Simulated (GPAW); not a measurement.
# Energy-loss spectra of MgS (Niningerite) at finite momentum

What would EELS show for MgS (Niningerite) at finite q?

Program: GPAW 26.7.0. Level of theory: DFT, PBE, plane-wave PAW (GPAW data sets), scalar-relativistic, RPA, finite momentum transfer. Results are calculated unless marked as measured.

### Step 1. Starting point

The structure is cubic, space group Fm-3m (No. 225). Conventional cell: a = 5.203 Å, b = 5.203 Å, c = 5.203 Å, α = 90.00°, β = 90.00°, γ = 90.00°. Nearest to S lie 6 Mg at 2.60 Å. Mg has 6 S at 2.60 Å nearest. Farther neighbours and most contacts between anions are not listed.

### Step 2. Ground state

The self-consistent density comes first; it also tells whether there is a gap, which decides the occupations and the need for a Drude term.

This step: DFT, PBE, plane-wave PAW (GPAW data sets), scalar-relativistic, ground state (GPAW 26.7.0).

The input, gs.py:

```python
from ase import Atoms
from ase.dft.bandgap import bandgap
from gpaw import GPAW, PW, FermiDirac

atoms = Atoms(['S', 'Mg'],
              cell=[[0.000000000000, 2.601650000000, 2.601650000000],
                    [2.601650000000, 0.000000000000, 2.601650000000],
                    [2.601650000000, 2.601650000000, 0.000000000000]],
              scaled_positions=[[0.500000000000, 0.500000000000, 0.500000000000],
                                [0.000000000000, 0.000000000000, 0.000000000000]],
              pbc=[True, True, True])
atoms.calc = GPAW(mode=PW(500), xc='PBE', kpts={'size': (7, 7, 7), 'gamma': True},
                  occupations=FermiDirac(0.05), maxiter=150, txt='gs.txt')
print('energy (eV)', atoms.get_potential_energy())
print('Fermi level (eV)', atoms.calc.get_fermi_level())
print('valence electrons', atoms.calc.get_number_of_electrons())
print('gap (eV)', bandgap(atoms.calc, output=None)[0])
print('direct gap (eV)', bandgap(atoms.calc, direct=True, output=None)[0])
atoms.calc.write('gs.gpw')
```

Started as:

```sh
OMP_NUM_THREADS=1 python gs.py
```

Numbers of over 12 decimals in the logs are rounded to 6 here.

What it wrote:

```text
__  _  _
 | _ |_)|_||  |
 |__||  | ||/\| - 26.7.0

Versions:
  Python: 3.12.14
  ASE:    3.29.0
  Numpy:  2.5.5
  Scipy:  1.18.1
  Libxc:  7.0.0

Input parameters:
  mode=PW(ecut=500.0),
  kpts=MonkhorstPack(size=(7, 7, 7), gamma=True),
  maxiter=150,
  occupations=Occupations(name='fermi-dirac', width=0.05, fixmagmom=False),
  xc=XC(name='PBE')

Diagonalizing LCAO Hamiltonian
Converting LCAO to pw mode

[...]
|         10 |        17.891 |     0.000 |
|         11 |        17.891 |     0.000 |

Gap: 3.007 eV
Transition (v -> c):
  (s=0, k=0, n=7, [0.00, 0.00, 0.00]) -> (s=0, k=16, n=8, [0.43, 0.43, 0.00])
Direct/indirect transitions are different
Direct gap: 3.724 eV
Transition at: (s=0, k=0, n=7, [0.00, 0.00, 0.00])

--- standard output ---
energy (eV) -8.590969
Fermi level (eV) 5.863697
valence electrons 16.0
gap (eV) 3.007050
direct gap (eV) 3.724336
[key lines of the parts left out:]
Converged in 8 steps
Free energy:      -8.590969
dipole moment: (-7.470902, -7.470902, -7.470902)  # |e|*Ang
```

Run time: 4.5 s. Hardware: 1 thread of Arm Neoverse V1, shared host; peak memory 0.13 GiB.

Numbers from this step:

- energy: -8.591 eV
- Fermi energy: 5.864 eV
- gap on the k-mesh: 3.007 eV
- direct gap on the mesh: 3.724 eV
- electrons: 16

There is a gap, 3.01 eV on this mesh (points off the mesh can give less).

### Step 3. Bands for the response

The response needs many more empty bands than the density does.

This step: DFT, PBE, plane-wave PAW (GPAW data sets), scalar-relativistic, bands at fixed density (GPAW 26.7.0).

The input, nscf.py:

```python
from ase.dft.bandgap import bandgap
from gpaw import GPAW, FermiDirac

calc = GPAW('gs.gpw').fixed_density(kpts={'size': (12, 12, 12), 'gamma': True}, nbands=34, convergence={'bands': 28},
                                    occupations=FermiDirac(0.001), txt='nscf.txt')
print('gap (eV)', bandgap(calc, output=None)[0])
print('direct gap (eV)', bandgap(calc, direct=True, output=None)[0])
print('top band over the Fermi level (eV)', min(calc.get_eigenvalues(kpt=k)[27] for k in range(len(calc.get_ibz_k_points()))) - calc.get_fermi_level())
calc.write('full.gpw', mode='all')
```

Started as:

```sh
OMP_NUM_THREADS=1 python nscf.py
```

What it wrote:

```text
Diagonalizing LCAO Hamiltonian
Converting LCAO to pw mode
convergence criteria:
- Maximum integral of absolute [eigenst]ate change: 4e-08 eV^2 / valence electron
maximum number of iterations: 150

SCF iterations
|iter     |      energy | eigst |  dens |
|iter:   1||             | +3.23 |       |
|iter:   2||             | +1.71 |       |
|iter:   3||             | -0.00 |       |
[...]
|iter:   7||             | -5.63 |       |
|iter:   8||             | -6.68 |       |
|iter:   9||             | -7.59c|       |
SCF steps: 9
  __  _  _
 | _ |_)|_||  |
 |__||  | ||/\| - 26.7.0

Versions:
  Python: 3.12.14
  ASE:    3.29.0
  Numpy:  2.5.5
  Scipy:  1.18.1
  Libxc:  7.0.0

Input parameters:
  mode=PW(ecut=500.0),
  convergence={'bands': 28},
  gpts=array([20, 20, 20]),
  kpts=MonkhorstPack(size=(12, 12, 12), gamma=True),
  maxiter=150,
  nbands=34,
  occupations=Occupations(name='fermi-dirac', width=0.001, fixmagmom=False),
  parallel={},
  xc=XC(name='PBE')

--- standard output ---
gap (eV) 2.793744
direct gap (eV) 3.724336
top band over the Fermi level (eV) 28.393500
```

Elapsed: 32 s, on 1 thread; peak memory 0.18 GiB.

Read-outs, printed or worked out from the files:

| Property | Result |
| --- | --- |
| gap on the k-mesh | 2.794 eV |

### Step 4. Loss at finite momentum

The inverse dielectric function at finite momentum is what electrons and inelastic X-rays measure.

This step: DFT, PBE, plane-wave PAW (GPAW data sets), scalar-relativistic, RPA, finite momentum transfer (GPAW 26.7.0).

The input, eels.py:

```python
import numpy as np
from gpaw.response.df import DielectricFunction

df = DielectricFunction('full.gpw', frequencies={'type': 'nonlinear', 'domega0': 0.03, 'omega2': 8},
                        ecut=60,
                        eta=0.1,
                        nbands=28,
                        txt='df.txt')
for i, q_c in enumerate([[0.0833333333, 0.0000000000, 0.0000000000], [0.2500000000, 0.0000000000, 0.0000000000], [0.5000000000, 0.0000000000, 0.0000000000]]):
    df.get_eels_spectrum(xc='RPA', q_c=np.array(q_c), filename=f'eels_{i}.csv')
```

Started as:

```sh
OMP_NUM_THREADS=1 python eels.py
```

What it wrote:

```text
Using integrator: PointIntegrator
NonLinearFrequencyDescriptor(from 0.000 to 110.490 eV, 549 points)
Nonperiodic BCs:  [False False False]
Using integrator: PointIntegrator
NonLinearFrequencyDescriptor(from 0.000 to 110.490 eV, 549 points)
Nonperiodic BCs:  [False False False]

Calculating chi0 body with:
    Ground state adapter containing:
    Number of spins: 1
    Number of kpoints: 1728
    Number of irreducible kpoints: 72
    Number of completely occupied states: 8
    Number of partially occupied states: 8

    Linear response parametrization:
    q_c: [0.0833333333, 0.0, 0.0]
    Number of frequency points: 549
    Planewave cutoff: 60.0
    Number of bands: 28
    Number of planewaves: 36
    Broadening (eta): 0.1

Integrating chi0 body.

Symmetries of q_c:
    Direct symmetries (Uq -> q): 6
    Indirect symmetries (TUq -> q): 0
In total 6 allowed symmetries.

364 groups of equivalent kpoints. 78.935185% reduction.

Integral kind: spectral function
```

Run time: 24 s. Hardware: 1 thread; peak memory 0.24 GiB.

Read-outs, printed or worked out from the files:

```
centre of weight of the strongest loss peak in the window : 17.96 eV
```

The momentum lies along (-0.58, 0.58, 0.58); shown as far as the bands summed reach, 28 eV. The loss function −Im 1/ε(q,E) by energy loss; read off at these points:

```
energy loss (eV)  q = 0.17 Å⁻¹  q = 0.52 Å⁻¹  q = 1.05 Å⁻¹
            0.00             0             0             0
            0.50        3.5e-4        2.9e-4        1.9e-4
            1.00        7.1e-4        5.8e-4        3.8e-4
            1.50       0.00110        8.9e-4        5.8e-4
            2.00       0.00152       0.00122        8.0e-4
            2.50       0.00201       0.00158       0.00103
            3.00       0.00262       0.00201       0.00130
            3.50       0.00352       0.00255       0.00169
            4.00       0.00628       0.00339       0.00252
            4.50        0.0150       0.00664       0.00355
            5.00        0.0318        0.0149       0.00602
            5.50        0.0478        0.0221        0.0109
            6.00        0.0784        0.0484        0.0109
            6.50        0.0869        0.0661        0.0257
            7.00         0.179        0.0802        0.0265
            7.50         0.146         0.103        0.0337
            8.00         0.155         0.112        0.0611
            8.50         0.173         0.134        0.0735
            9.00         0.196         0.179         0.114
            9.50         0.237         0.179         0.149
           10.00         0.255         0.251         0.147
           10.50         0.293         0.269         0.173
           11.00         0.327         0.285         0.216
           11.50         0.398         0.297         0.251
           12.00         0.384         0.363         0.304
           12.50         0.402         0.433         0.432
           13.00         0.523         0.424         0.421
           13.50         0.513         0.485         0.380
           14.00         0.544         0.656         0.445
           14.50         0.818         0.804         0.561
           15.00         0.998         0.972         0.562
           15.50          1.33          1.21         0.621
           16.00          1.84          1.35         0.564
           16.50          1.96          1.76         0.561
           17.00          2.80          1.76         0.701
           17.07          2.81          1.74         0.746
           17.50          2.64          1.70         0.748
           17.72          3.08          1.67         0.765
           18.00          2.70          1.70         0.800
           18.50          2.24          1.57         0.931
           19.00          2.33          2.04          1.00
           19.21          1.92          2.24         0.973
           19.50          1.82          1.94          1.02
           20.00          1.79          1.80          1.17
           20.50          1.55          1.72          1.17
           20.82          1.81          1.88          1.30
           21.00          1.74          1.83          1.31
           21.50          1.20          1.59          1.45
           22.00         0.919          1.29          1.40
           22.50         0.899          1.17          1.48
           23.00         0.932          1.05          1.42
           23.50         0.811          1.12          1.40
           24.00         0.641          1.14          1.52
           24.19         0.619          1.04          1.63
           24.50         0.601         0.943          1.57
           25.00         0.659         0.718          1.45
           25.50         0.508         0.660          1.24
           26.00         0.511         0.629          1.14
           26.50         0.483         0.557         0.990
           27.00         0.406         0.510         0.728
           27.50         0.400         0.424         0.607
           28.00         0.357         0.367         0.555
```

The loss function −Im 1/ε(q,E) (q = 0.17 Å⁻¹) has its highest peak at 17.7 eV.

### Step 5. What came out

| Property | Result |
| --- | --- |
| centre of weight of the strongest loss peak in the window (loss at finite momentum, q = 0.17 per Å) | 18.0 eV |

At q = 0.17 Å⁻¹ the loss function has distinct maxima near 16.2 eV, 17.0 eV, 17.8 eV and 19.0 eV. Heights and fine structure depend on the k-mesh and the broadening typed. The window ends at 28 eV, and stronger loss can lie above it. Excitons are missing, and the PBE gap sets the onset of loss too low as a rule.

[Machine, clock and banner lines and Python warnings are left out of the logs.]

[Logs are printed without paths, hosts, clocks, repeated set-up lines and the standing remarks that a program may print on its own settings, such as how far it seeks lower states.]

[Hosts, paths, dates, database ids (printed as entryN), source tags and the programs' standing remarks are cut or masked in the printed files.]
